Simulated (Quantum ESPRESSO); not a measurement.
Computed results, one entry a study.

```
ZnSe (Stilleite): zone-centre phonons
1.0
    -2.78361    0.00000    2.78361
     0.00000    2.78361    2.78361
    -2.78361    2.78361    0.00000
Zn Se
1 1
Direct
  0.00000 0.00000 0.00000
  0.25000 0.25000 0.25000
# method: DFT LDA, scalar-relativistic, plane waves, JTH PAW pseudopotentials
# program: Quantum ESPRESSO 7.5
# settings of one run: cutoff 60 Ry, 8×8×8 k-mesh, fixed occupations, response threshold 1.00e-18, field response on, q point (0, 0, 0)
# notes: These are harmonic frequencies at zero temperature: anharmonic shifts and linewidths and thermal expansion are left out.
# space group after relaxation: F-43m
# volume per atom: 21.6 Å³
# gap on the k-mesh: 1.25 eV
# highest optical zone-centre mode (no LO-TO term): 218.9 cm⁻¹
# highest mode moved by the LO-TO term: 252.6 cm⁻¹
# mean high-frequency dielectric constant: 8.15
# largest Born charge in size (third of the trace): 2.04 e
# mean static dielectric constant: 10.8
# imaginary optical modes at the zone centre (no q mesh in this session): none
```

Wall times in the study that this comes from, which may hold more runs than are used here (LDA, ZnSe, 2 atoms), on shared hosts:

| program | run | k-mesh | cutoff | hardware | runs | wall time |
| --- | --- | --- | --- | --- | --- | --- |
| Quantum ESPRESSO's pw.x | SCF | 6×6×6 | 60 Ry | 4 MPI ranks of Arm Neoverse V1 | 1 | 5.3 s |
| Quantum ESPRESSO's pw.x | cell relaxation | 8×8×8 | 72 Ry | 4 MPI ranks of Arm Neoverse V1 | 1 | 2.5 min |
| Quantum ESPRESSO's pw.x | SCF | 8×8×8 | 60 Ry | 4 MPI ranks of Arm Neoverse V1 | 5 | 9.2 to 11 s each |
| Quantum ESPRESSO's ph.x | phonons by linear response | 8×8×8 | 60 Ry | 4 MPI ranks of Arm Neoverse V1 | 5 | 2 to 2.4 min each |
| Quantum ESPRESSO's dynmat.x | zone-centre modes, IR and Raman | 8×8×8 | 60 Ry | 1 thread of Arm Neoverse V1 | 2 | 0.45 to 0.46 s each |

Each time is that of one step. Some steps read the files of earlier runs, which need not all be listed here.

[Host names and launcher messages were left out of these logs when they were recorded.]

[Logs are printed without paths, hosts, clocks, repeated set-up lines and the standing remarks that a program may print on its own settings, such as how far it seeks lower states.]

[Hosts, paths, dates, database ids (printed as entryN), source tags and the programs' standing remarks are cut or masked in the printed files.]
